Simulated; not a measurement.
# The AlAs/GaAs superlattice along [001]: levels across the interface, part 3 of 4

Wanted: how the levels line up in the AlAs/GaAs superlattice along [001].

DFT, LDA, plane-wave PAW, default files, scalar-relativistic.

So far: The starting structure; Relaxation; Layer-resolved bands, DOS and potential.

## Step 3: Layer-resolved bands, DOS and potential (continued)

Sums over each group's atoms; a table of it gives point samples, which can step over narrow peaks. The DOS of the group by E, zero at the valence-band maximum; 7 of 16 lines; values in states/eV:

| E (eV) | other atoms: As 4p | other atoms: As 4s | other atoms: Ga 4p | other atoms: Al 3p | AlAs middle: As 4p | GaAs middle: As 4p | other atoms: Ga 4s |
| --- | --- | --- | --- | --- | --- | --- | --- |
| -16 | 0 | 0 | 0 | 0 | 0 | 0 | 0 |
| -15 | 0.0425 | 0.189 | 0.0292 | 0.00383 | 0 | 0.0119 | 0.00641 |
| -14 | 0 | 0 | 0 | 0 | 0 | 0 | 0 |
| -13 | 7.0e-6 | 3.9e-4 | 1.8e-5 | 1.3e-5 | 0 | 0 | 2.3e-4 |
| -12 | 0.0630 | 1.13 | 0.191 | 0.132 | 0.00504 | 0.0160 | 0.311 |
| -11 | 0.180 | 4.11 | 0.665 | 0.783 | 0.0266 | 0.0344 | 0.499 |
| -10 | 0.00174 | 0.410 | 0.110 | 0.0367 | 1.2e-4 | 2.1e-4 | 0.00307 |
| -9 | 0 | 0 | 0 | 0 | 0 | 0 | 0 |
| -8 | 0 | 0 | 0 | 0 | 0 | 0 | 0 |
| -7 | 0.0161 | 1.9e-4 | 1.2e-4 | 5.1e-5 | 7.2e-6 | 0.00617 | 0.0196 |
| -6 | 1.90 | 0.221 | 0.276 | 0.153 | 0.0503 | 0.243 | 1.37 |
| -5 | 1.73 | 0.313 | 0.113 | 0.211 | 0.381 | 0.147 | 0.271 |
| -4 | 1.02 | 0.201 | 0.163 | 0.155 | 0.189 | 0.147 | 0.159 |
| -3 | 3.84 | 0.147 | 1.09 | 0.942 | 0.636 | 0.634 | 0.172 |
| -2 | 5.98 | 0.0708 | 1.40 | 1.33 | 1.06 | 0.936 | 0.0861 |
| -1 | 5.04 | 0.0405 | 0.889 | 0.660 | 0.876 | 0.802 | 0.0414 |
| 0 | 0.419 | 0.00110 | 0.0491 | 0.0203 | 0.0268 | 0.118 | 0.00112 |
| 1 | 0.00514 | 0.0189 | 0.00691 | 0.0234 | 1.8e-4 | 3.0e-4 | 0.0142 |
| 2 | 0.972 | 0.678 | 0.860 | 0.879 | 0.0973 | 0.228 | 0.785 |
| 3 | 1.97 | 0.861 | 1.15 | 1.59 | 0.262 | 0.361 | 0.698 |

Simulated valence spectra by photon energy, shown to 13 eV, since a deeper line would dwarf them at some energies; the 100 % can be that line's tail at the edge; this run's widths, added to any smearing of the DOS itself: Gaussian 0.15 eV, Lorentzian 0.1 eV plus 0.03 an eV of depth. Intensity against binding energy, zero at the valence-band maximum; values in % of the maximum within 13 eV:

| binding energy (eV) | 21.2 eV | 40.8 eV | 1486.7 eV | 2984.3 eV | 5414.7 eV |
| --- | --- | --- | --- | --- | --- |
| -1 | 1.03 | 1.29 | 1.00 | 0.654 | 0.448 |
| 0 | 9.62 | 8.63 | 6.40 | 4.35 | 2.78 |
| 1 | 75.5 | 68.3 | 48.1 | 33.2 | 21.2 |
| 2 | 94.7 | 93.2 | 62.3 | 43.5 | 28.3 |
| 3 | 66.7 | 71.8 | 48.0 | 34.5 | 23.7 |
| 4 | 24.5 | 32.0 | 22.6 | 17.5 | 13.4 |
| 5 | 30.5 | 50.8 | 32.4 | 25.7 | 20.3 |
| 6 | 28.7 | 47.0 | 37.1 | 31.6 | 26.9 |
| 7 | 4.79 | 8.93 | 7.90 | 6.51 | 5.61 |
| 8 | 1.09 | 3.82 | 3.75 | 2.77 | 2.38 |
| 9 | 0.714 | 5.45 | 5.88 | 4.72 | 4.35 |
| 10 | 2.28 | 31.7 | 37.0 | 35.9 | 35.6 |
| 11 | 4.70 | 75.2 | 81.7 | 80.5 | 79.9 |
| 12 | - | 32.6 | 34.6 | 30.0 | 28.6 |

Maxima picked by a test of local sharpness, so broad peaks and shoulders can be missing; peaks within 0.45 eV of a curve's cut are left out. Valence peaks, by row:

| photon energy (eV) | binding energy (eV) | height (% of the maximum within 13 eV) | main shell | its share (%) |
| --- | --- | --- | --- | --- |
| 21.2 | 10.65 | 5.886 | Ga 4p | 50.28 |
| 21.2 | 6.351 | 35.26 | As 4p | 94.85 |
| 21.2 | 5.451 | 51.76 | As 4p | 92.49 |
| 21.2 | 3.451 | 66.33 | As 4p | 91.84 |
| 21.2 | 2.301 | 97.85 | As 4p | 93.15 |
| 21.2 | 1.601 | 100 | As 4p | 94.29 |
| 40.8 | 14.75 | 552.3 | Ga 3d | 99.12 |
| 40.8 | 10.65 | 89.28 | As 4s | 67.63 |
| 40.8 | 6.351 | 56.9 | As 4p | 45.5 |
| 40.8 | 5.451 | 89.08 | Al 3s | 42.33 |
| 40.8 | 3.451 | 73.08 | As 4p | 64.52 |
| 40.8 | 2.351 | 100 | As 4p | 70.34 |
| 40.8 | 1.651 | 96.45 | As 4p | 75.4 |
| 1487 | 14.75 | 626.7 | Ga 3d | 99.13 |
| 1487 | 10.6 | 100 | As 4s | 84.87 |
| 1487 | 6.351 | 50.13 | Ga 4s | 45.9 |
| 1487 | 5.501 | 51.77 | As 4p | 54.34 |
| 1487 | 3.451 | 49.09 | As 4p | 73.13 |
| 1487 | 2.351 | 66.44 | As 4p | 80.61 |
| 1487 | 1.651 | 65.32 | As 4p | 84.76 |
| 2984 | 14.75 | 182.4 | Ga 3d | 97.05 |
| 2984 | 10.6 | 100 | As 4s | 90.73 |
| 2984 | 6.351 | 44.02 | Ga 4s | 54.7 |
| 2984 | 5.501 | 40.14 | As 4p | 48.34 |
| 2984 | 3.451 | 35.67 | As 4p | 69.42 |
| 2984 | 2.351 | 46.95 | As 4p | 78.68 |
| 2984 | 1.651 | 45.59 | As 4p | 83.78 |
| 5415 | 14.75 | 59.69 | Ga 3d | 91.31 |
| 5415 | 10.6 | 100 | As 4s | 93.25 |
| 5415 | 6.351 | 38.55 | Ga 4s | 63.02 |
| 5415 | 5.501 | 30.64 | As 4p | 39.46 |
| 5415 | 3.451 | 24.87 | As 4p | 62.04 |
| 5415 | 2.351 | 31.23 | As 4p | 73.71 |
| 5415 | 1.651 | 29.64 | As 4p | 80.28 |

The planar mean, electrostatic potential oscillates, so the rows of the table below give means over windows of 1 Å about each position, cut where the curve ends. Its first 14 maxima inside the range that stand out by 2 % of the span (Å: eV): 1.3: -0.205, 2.8: -1.37, 4.2: -0.189, 5.6: -1.38, 7.0: -0.179, 8.3: -1.38, 9.8: -0.120, 10.8: -2.14, 12.6: -0.131, 14.3: -2.17, 15.3: -0.0811, 16.5: -2.18, 18.1: -0.0835, 19.7: -2.14. Its first 14 minima: 0.7: -2.30, 2.1: -2.35, 3.4: -2.33, 4.9: -2.36, 6.2: -2.35, 7.7: -2.35, 9.1: -2.40, 10.5: -2.37, 11.7: -2.40, 13.4: -2.41, 14.5: -2.43, 16.0: -2.42, 17.4: -2.43, 18.9: -2.43.

From the valence-band maximum. Planar mean, electrostatic potential against z; means over each step:

z (Å), planar mean, electrostatic potential (eV) and a bar from the least value:
```
        0      -1.63 #############
        1      -1.31 ###################
        2      -1.66 ############
        3      -1.70 ###########
        4      -1.00 ##########################
        5      -1.82 #########
        6      -1.82 #########
        7      -0.88 ############################
        8      -1.80 #########
        9      -1.82 #########
       10      -0.97 ##########################
       11      -2.20 #
       12      -1.59 ##############
       13      -1.41 #################
       14      -2.22 #
       15      -1.12 #######################
       16      -1.85 ########
       17      -2.24 
       18      -0.80 ##############################
       19      -2.15 ##
       20      -2.08 ###
       21      -0.90 ############################
       22      -1.94 ######
```

Shapes are the site's partial DOS without matrix elements, which overweights lines from ligand s bands. Intensity against emission energy less the core level's binding energy, zero at the valence-band maximum; read off at these points; 7 of 15 lines; values in % of the unpolarised maximum:

| emission energy less the core level's binding energy (eV) | Al K-beta | Al K-beta, E along x | Al K-beta, E along y | Al K-beta, E along z | Al L2,3 | As K-beta valence | As K-beta valence, E along x |
| --- | --- | --- | --- | --- | --- | --- | --- |
| -16.50 | 0.592 | 0.595 | 0.595 | 0.585 | 0.120 | 1.64 | 1.65 |
| -16.00 | 0.711 | 0.715 | 0.715 | 0.702 | 0.147 | 1.89 | 1.89 |
| -15.50 | 0.899 | 0.905 | 0.905 | 0.886 | 0.192 | 2.20 | 2.20 |
| -15.00 | 1.21 | 1.22 | 1.22 | 1.19 | 0.296 | 2.51 | 2.52 |
| -14.50 | 1.46 | 1.47 | 1.47 | 1.45 | 0.354 | 2.73 | 2.74 |
| -14.00 | 1.77 | 1.77 | 1.77 | 1.76 | 0.434 | 2.85 | 2.87 |
| -13.50 | 2.45 | 2.45 | 2.45 | 2.46 | 0.680 | 3.03 | 3.04 |
| -13.00 | 3.93 | 3.90 | 3.90 | 4.00 | 1.45 | 3.35 | 3.37 |
| -12.50 | 7.62 | 7.54 | 7.54 | 7.78 | 5.04 | 3.84 | 3.86 |
| -12.00 | 16.2 | 16.2 | 16.2 | 16.1 | 13.5 | 4.48 | 4.50 |
| -11.50 | 31.0 | 31.4 | 31.4 | 30.3 | 19.9 | 5.15 | 5.17 |
| -11.00 | 49.6 | 50.2 | 50.2 | 48.4 | 22.9 | 5.74 | 5.76 |
| -10.68 | 55.7 | 56.3 | 56.3 | 54.7 | 19.9 | 6.05 | 6.07 |
| -10.50 | 53.0 | 53.5 | 53.5 | 52.1 | 15.5 | 6.21 | 6.23 |
| -10.00 | 27.7 | 27.8 | 27.8 | 27.6 | 4.20 | 6.71 | 6.74 |
| -9.50 | 10.6 | 10.6 | 10.6 | 10.5 | 1.34 | 7.50 | 7.54 |
| -9.00 | 5.45 | 5.48 | 5.48 | 5.39 | 0.823 | 8.81 | 8.87 |
| -8.50 | 3.73 | 3.77 | 3.77 | 3.67 | 0.695 | 10.9 | 11.0 |
| -8.00 | 3.14 | 3.19 | 3.19 | 3.05 | 0.734 | 14.1 | 14.2 |
| -7.50 | 3.21 | 3.31 | 3.31 | 3.03 | 0.962 | 19.0 | 19.2 |
| -7.00 | 4.34 | 4.64 | 4.64 | 3.73 | 1.79 | 26.2 | 26.4 |
| -6.50 | 8.09 | 9.02 | 9.02 | 6.23 | 6.78 | 35.0 | 35.2 |
| -6.00 | 14.3 | 14.8 | 14.8 | 13.3 | 28.9 | 43.2 | 43.5 |
| -5.50 | 22.6 | 21.6 | 21.6 | 24.5 | 97.0 | 49.2 | 49.5 |
| -5.00 | 21.1 | 20.3 | 20.3 | 22.9 | 57.9 | 52.8 | 53.1 |
| -4.50 | 20.0 | 19.6 | 19.6 | 20.7 | 24.9 | 57.1 | 57.3 |
| -4.00 | 35.5 | 35.6 | 35.6 | 35.2 | 14.5 | 65.3 | 65.6 |
| -3.50 | 65.5 | 65.8 | 65.8 | 64.9 | 15.3 | 77.0 | 77.2 |
| -3.00 | 81.1 | 81.8 | 81.8 | 79.8 | 15.0 | 88.6 | 88.9 |
| -2.50 | 97.5 | 98.0 | 98.0 | 96.4 | 14.3 | 97.3 | 97.4 |
| -2.28 | 100.0 | 100 | 100 | 99.4 | 12.3 | 99.3 | 99.4 |
| -2.00 | 96.7 | 97.0 | 97.0 | 96.0 | 9.29 | 99.9 | 99.8 |
| -1.50 | 79.8 | 80.3 | 80.3 | 78.8 | 6.84 | 94.3 | 93.9 |
| -1.00 | 50.8 | 50.9 | 50.9 | 50.6 | 3.05 | 80.6 | 79.8 |
| -0.50 | 23.3 | 23.4 | 23.4 | 23.1 | 1.25 | 62.1 | 61.2 |
| 0.00 | 9.35 | 9.49 | 9.49 | 9.07 | 0.341 | 44.2 | 43.5 |
| 0.50 | 4.42 | 4.46 | 4.46 | 4.33 | 0.159 | 30.5 | 30.0 |
| 1.00 | 2.77 | 2.79 | 2.79 | 2.74 | 0.127 | 21.5 | 21.2 |

The spectra weight each projected shell by its atomic cross section (Dirac–Hartree–Slater) and angular factor, for linear light with the analyser at 0° from the polarisation. Broadening, on top of any smearing of the DOS itself: a Gaussian of 0.15 eV and a Lorentzian of 0.1 eV plus 0.03 times the binding energy (full widths), Fermi edge at 20 K. Curves are cut 10 eV under the photon energy, above any shell that the free atom's threshold puts out of reach, or at the lower edge of the window: 11.2 eV at 21.2 eV, 16.7 eV at 40.8 eV, 16.7 eV at 1486.7 eV, 16.7 eV at 2984.3 eV and 16.7 eV at 5414.7 eV. Dipole terms alone, which is rough above 3 keV; no background, satellites or final-state effects.

Share of each shell in the spectrum's area (%), by photon energy:

| shell | 21.2 eV | 40.8 eV | 1486.7 eV | 2984.3 eV | 5414.7 eV |
| --- | --- | --- | --- | --- | --- |
| Al 3s | 1.2 | 6.0 | 1.8 | 2.5 | 2.7 |
| Al 3p | 0.3 | 5.2 | 0.3 | 0.2 | 0.1 |
| As 4s | 0.1 | 10.6 | 15.4 | 31.2 | 46.9 |
| As 4p | 92.3 | 24.4 | 19.4 | 25.3 | 23.1 |
| Ga 4s | 0.1 | 3.4 | 3.8 | 7.5 | 11.1 |
| Ga 4p | 6.0 | 1.9 | 2.0 | 2.4 | 2.1 |
| Ga 3d | 0.0 | 48.6 | 57.4 | 31.0 | 14.0 |

Regions along c: AlAs middle from 2.8 to 6.9 Å, GaAs middle from 14.0 to 18.0 Å.

States with weight above 0.08 nearest the zero at M of the zone, within the window kept, -6.8 to 4.2 eV (levels that the program groups as degenerate share a row):

| E (eV) | weight, total | weight, AlAs middle | weight, GaAs middle |
| --- | --- | --- | --- |
| -2.50 | 1.00 | 0.17 | 0.13 |
| -2.50 | 1.00 | 0.23 | 0.20 |
| -2.49 | 2.00 | 0.38 | 0.35 |
| 1.23 | 1.00 | 0.20 | 0.07 |
| 1.26 | 1.00 | 0.33 | 0.14 |
| 1.84 | 2.00 | 0.31 | 0.40 |
| 2.37 | 1.00 | 0.13 | 0.06 |
| 2.43 | 1.00 | 0.09 | 0.08 |
| 2.44 | 1.00 | 0.30 | 0.37 |
| 2.50 | 1.00 | 0.13 | 0.28 |

States with weight above 0.08 nearest the zero at Γ of the zone, within the window kept, -6.8 to 4.2 eV (levels that the program groups as degenerate share a row):

| E (eV) | weight, total | weight, AlAs middle | weight, GaAs middle |
| --- | --- | --- | --- |
| -1.68 | 2.00 | 0.30 | 0.22 |
| -1.66 | 2.00 | 0.46 | 0.47 |
| -0.75 | 2.00 | 0.73 | 0.32 |
| -0.68 | 2.00 | 0.14 | 0.24 |
| -0.04 | 2.00 | 0.15 | 0.59 |
| 0.00 | 1.00 | 0.15 | 0.21 |
| 0.99 | 1.00 | 0.12 | 0.15 |
| 1.14 | 1.00 | 0.38 | 0.09 |
| 1.35 | 1.00 | 0.07 | 0.21 |
| 1.47 | 1.00 | 0.04 | 0.39 |

The largest force component on a free atom is 0.002 eV/Å, so the atoms are at rest for these settings too.

## Step 4: An end member: AlAs

System of this step: AlAs. It takes space group F-43m (No. 216, cubic). The conventional cell has a = 5.661 Å, b = 5.661 Å, c = 5.661 Å, α = 90.00°, β = 90.00°, γ = 90.00°. Nearest to Al lie 4 As at 2.45 Å. As has 4 Al at 2.45 Å nearest. Farther neighbours are not listed.

The pure end member fixes one end of the scale.

File input.yaml:

```yaml
crystal:
  lattice:
    - [4.0027900669, 0.0, 0.0]
    - [0.0, 4.0027900669, 0.0]
    - [0.0, 0.0, 5.6608]
  atoms:
    - { symbol: Al, position: [0.0, 0.0, 0.0] }
    - { symbol: As, position: [0.5, 0.0, 0.25] }
    - { symbol: Al, position: [0.5, 0.5, 0.5] }
    - { symbol: As, position: [0.0, 0.5, 0.75] }
kpoints:
  mp_grid: { grid: [8, 8, 6] }
scf:
  occupations: { method: fermi_dirac, width: 0.02 }
  n_extra_bands: 8
hamiltonian:
  xc: lda
  pseudopotentials: { kind: paw }
output:
  forces: true
  stress: true
  write_potential: true
  volumetric_format: []
  dos:
    projected: true
    de: 0.05
    e_range: [-30, 12]
    nscf_kmesh: { grid: [12, 12, 8] }
```

Command:

```
$ dft run input.yaml --threads 4 --pin off --max-ram 10240MiB --backend cpu --events-out ev --progress --plain --runs-dir out
```

Numbers of over 12 decimals in the logs are rounded to 6 here.

Output:

```text
[...]
Crystal: 4 atoms, lattice volume = 90.699 Å³
Basis set: ecut = 420 eV, 1787 PW (Γ)
Bands: 26, of which v1, the nominal top of the filled ones, is band 18 counted from 1 (17 counted from 0)
Symmetry: 16 space group operations
[...]
k-points: 60 of 384 (time reversal used)
[...]
SCF iter   1: F=—  HF=-10574.979001 eV  |F-HF|=—  |Δ(HF+E_count)|=         —  Δρ=4.01e-3  dr2=8.21e-3  ethr=1.77e-3  ⟨swp⟩=6.5  Hψ=7757  notcnv=0  defer=1
[...]
SCF iter   7: F=-10574.976483 eV  HF=-10574.976483 eV  |F-HF|=7.11e-9  |Δ(HF+E_count)|=   7.76e-8  Δρ=1.21e-6  dr2=2.12e-9  ethr=6.30e-11  ⟨swp⟩=7.0  Hψ=8205  notcnv=0
SCF 1 converged in 7 iterations: F = -10574.976483 eV  dr2 = 2.12e-9
[...]
SCF converged after 7 iterations
Free energy (F): -10574.976483 eV
[...]
Internal energy: -10574.976483 eV  (E = F + TS)
E sigma→0 (E₀):  -10574.976483 eV
Fermi energy:    6.798578 eV
[...]
--- Stress (GPa, compression-positive) ---
       -1.219115       0.000000      -0.000000
        0.000000      -1.219115       0.000000
        0.000000       0.000000      -1.242317
  P = ⅓ Tr σ = -1.2268 GPa (-12.268 kbar)
--- Band table (eV; the first three rows and the last of 60) ---
  k-point 0: bands = [... 14 lower, 3.9542, 6.1201, 6.1202, 6.1202, 7.4721, 7.9693, 8.3317, 10.3878, ... 4 higher]
  k-point 1: bands = [... 14 lower, 4.0509, 5.3161, 5.8748, 5.8748, 7.6232, 8.5068, 8.8155, 10.0519, ... 4 higher]
  k-point 2: bands = [... 14 lower, 4.3347, 4.3347, 5.3397, 5.3397, 8.0376, 9.0369, 9.3529, 9.9162, ... 4 higher]
  k-point 59: bands = [... 14 lower, 2.9316, 2.9316, 3.2921, 3.2921, 10.3743, 10.3743, 11.6907, 11.6907, ... 4 higher]
```

Wall time 11 s (4 threads of Arm Neoverse V1, shared host); peak memory 0.45 GiB.

This step gave:

| Quantity | Value |
| --- | --- |
| free energy | -10574.9765 eV |
| Fermi energy | 6.799 eV |
| symmetry operations | 16 |
| pressure | -1.227 GPa |
| gap on the k-mesh | 1.352 eV |
| share of occupied states in no projected shell | 0.0062 of the occupied states in the window |

Maxima picked by a test of local sharpness, so broad peaks and shoulders can be missing; peaks within 0.45 eV of a curve's cut are left out. Valence peaks, by row:

| photon energy (eV) | binding energy (eV) | height (% of the maximum within 13 eV) | main shell | its share (%) |
| --- | --- | --- | --- | --- |
| 21.2 | 10.42 | 4.595 | As 4p | 41.63 |
| 21.2 | 5.119 | 91.92 | As 4p | 92.24 |
| 21.2 | 1.769 | 99.99 | As 4p | 97.5 |
| 21.2 | 1.119 | 100 | As 4p | 98.18 |
| 100 | 10.27 | 100 | As 4s | 75.42 |
| 100 | 5.119 | 84.12 | Al 3s | 54.17 |
| 100 | 1.869 | 62.19 | As 4p | 49.01 |
| 150 | 10.27 | 100 | As 4s | 79.12 |
| 150 | 5.119 | 90.59 | Al 3s | 46.53 |
| 150 | 1.869 | 69.73 | As 4p | 62.1 |
| 1487 | 10.27 | 100 | As 4s | 94.23 |
| 1487 | 5.119 | 82.92 | As 4p | 65.48 |
| 1487 | 1.769 | 68.4 | As 4p | 91.28 |
| 1487 | 1.119 | 66.46 | As 4p | 94.6 |
| 5950 | 10.27 | 100 | As 4s | 97.66 |
| 5950 | 5.069 | 40.4 | As 4p | 58.15 |
| 5950 | 1.819 | 30.68 | As 4p | 88.39 |

From the valence-band maximum. Planar mean, electrostatic potential against z:

z (Å), planar mean, electrostatic potential (eV) and a bar from the least value:
```
     0.00      -1.02 #############
     0.14      -1.07 ############
     0.28      -1.21 ##########
     0.42      -1.46 #######
     0.57      -1.78 ##
     0.71      -1.93 
     0.85      -1.68 ###
     0.99      -1.13 ###########
     1.13      -0.50 ####################
     1.27       0.01 ###########################
     1.56       0.01 ###########################
     1.70      -0.50 ####################
     1.84      -1.13 ###########
     1.98      -1.68 ###
     2.12      -1.93 
     2.26      -1.78 ##
     2.41      -1.46 #######
     2.55      -1.21 ##########
     2.69      -1.07 ############
     2.83      -1.02 #############
     2.97      -1.07 ############
     3.11      -1.21 ##########
     3.25      -1.46 #######
     3.40      -1.78 ##
     3.54      -1.93 
     3.68      -1.68 ###
     3.82      -1.13 ###########
     3.96      -0.50 ####################
     4.25       0.20 ##############################
     4.39       0.01 ###########################
     4.53      -0.50 ####################
     4.67      -1.13 ###########
     4.81      -1.68 ###
     4.95      -1.93 
     5.09      -1.78 ##
     5.24      -1.46 #######
     5.38      -1.21 ##########
     5.52      -1.07 ############
```

Recipe: projected DOS times atomic cross section and asymmetry factor (unpolarised light, 60° from the beam), occupied states only, Fermi edge at 77 K, a Lorentzian width of 0.1 eV growing by 0.03 eV per eV of binding energy, and a resolution of 0.2 eV. Curves are cut 10 eV under the photon energy, above any shell that the free atom's threshold puts out of reach, or at the lower edge of the window: 11.2 eV at 21.2 eV, 13.4 eV at 100 eV, 13.4 eV at 150 eV, 13.4 eV at 1486.7 eV and 13.4 eV at 5950 eV. Matrix elements of the solid and inelastic losses aren't modelled, nor non-dipole terms, which matter above 3 keV.

How the area divides among the shells (%):

| shell | 21.2 eV | 100 eV | 150 eV | 1486.7 eV | 5950 eV |
| --- | --- | --- | --- | --- | --- |
| Al 3s | 2.5 | 17.1 | 14.8 | 8.3 | 6.4 |
| Al 3p | 2.0 | 24.4 | 18.3 | 1.7 | 0.4 |
| As 4s | 0.1 | 30.5 | 29.9 | 36.2 | 57.4 |
| As 4p | 95.4 | 27.9 | 37.0 | 53.8 | 35.9 |

Cross sections used, in Mb an electron:

| shell | 21.2 eV | 100 eV | 150 eV | 1486.7 eV | 5950 eV |
| --- | --- | --- | --- | --- | --- |
| Al 3s | 0.15 | 0.053 | 0.028 | 3.5e-4 | 1.0e-5 |
| Al 3p | 0.070 | 0.040 | 0.018 | 4.0e-5 | 3.1e-7 |
| As 4s | 0.0061 | 0.057 | 0.034 | 9.1e-4 | 5.4e-5 |
| As 4p | 1.3 | 0.021 | 0.017 | 5.2e-4 | 1.3e-5 |

[end of part 3 of 4]

[Logs are printed without paths, hosts, clocks, repeated set-up lines and the standing remarks that a program may print on its own settings, such as how far it seeks lower states.]

[Hosts, paths, dates, database ids (printed as entryN), source tags and the programs' standing remarks are cut or masked in the printed files.]

[Maps of the electrostatic potential energy from the program leave out the sawtooth potential of an applied field or a dipole correction, so their vacuum need not be flat; work functions include it.]
